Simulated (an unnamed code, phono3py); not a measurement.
Entries from a set of simulations; values are calculated unless marked as measured.

**KCl (Sylvite, Fm-3m): lattice thermal conductivity**

It takes space group Fm-3m (No. 225, cubic). The conventional cell has a = 6.077 Å, b = 6.077 Å, c = 6.077 Å, α = 90.00°, β = 90.00°, γ = 90.00°. K has 6 Cl at 3.04 Å nearest. Cl has 6 K at 3.04 Å nearest. Farther neighbours and most contacts between anions are not listed.

```xyz
2
Lattice="0.0000 3.0386 3.0386 3.0386 0.0000 3.0386 3.0386 3.0386 0.0000" Properties=species:S:1:pos:R:3 pbc="T T T"
K     0.0000    0.0000    0.0000
Cl    3.0386    3.0386    3.0386
```

```
method                                     : DFT LDA, scalar-relativistic, plane waves, PAW; PAW set soft_1
program                                    : unnamed code
settings of one run                        : cutoff 420 eV, 6×6×6 k-mesh, fixed occupations, search for lower states off, third order supercell 3×3×3, pair cutoff 4.447 Å, distances inside cutoff 2, atoms in the supercell 54, q-mesh of the transport sums 17×17×17, isotopes natural, dipole term asked on, 6×6×6 q-mesh, PAW set soft 1
cost                                       : 5 runs, 20 min in all on 8 threads of Intel Xeon at 2.70GHz, shared host (the runs of this entry)
notes                                      : The program’s warnings: rigid motions undeclared. A measured thermal conductivity near room temperature is 7.1 W/m/K (arXiv:1611.05714); the calculated 14.0 W/m/K differs by +98 %. The relaxed cell is 10 % smaller in volume than the database cell, which stiffens most phonons and usually raises κ; no run here tested that. Four-phonon, defect and boundary scattering, which are left out, would lower the calculated value; thermal expansion is left out too. The conductivities include the coherence part between close branches; the shares for grains, isotopes, branches and paths are of the relaxation-time populations alone. Cubic couplings among atoms farther apart than the pair cutoff are dropped, and neither the cutoff nor the q-mesh was shown to be converged here.
highest frequency                          : 221.7 cm⁻¹
Debye temperature from the second moment   : 247 K
κ at 300 K (relaxation time)               : 10.41 W/m/K
κ at 300 K (full solution)                 : 14.04 W/m/K
mean free path at half of κ                : 17 nm
share of κ above the three lowest branches : 0.124
```

The lattice of KCl (Sylvite) conducts 14.0 W/(m K) at 300 K by LDA (mean over directions). The full solution lies +35 % from the relaxation-time value at 300 K, a sign that momentum-conserving scattering matters.

[Logs are printed without paths, hosts, clocks, repeated set-up lines and the standing remarks that a program may print on its own settings, such as how far it seeks lower states.]

[Hosts, paths, dates, database ids (printed as entryN), source tags and the programs' standing remarks are cut or masked in the printed files.]

[A step with changed settings may run another functional than the one named; its input shows which.]

[Pressures of single members of a volume series are the stress at the run's cutoff; with an incomplete basis they can lie off −dE/dV of the same runs, and they are not shown converged.]
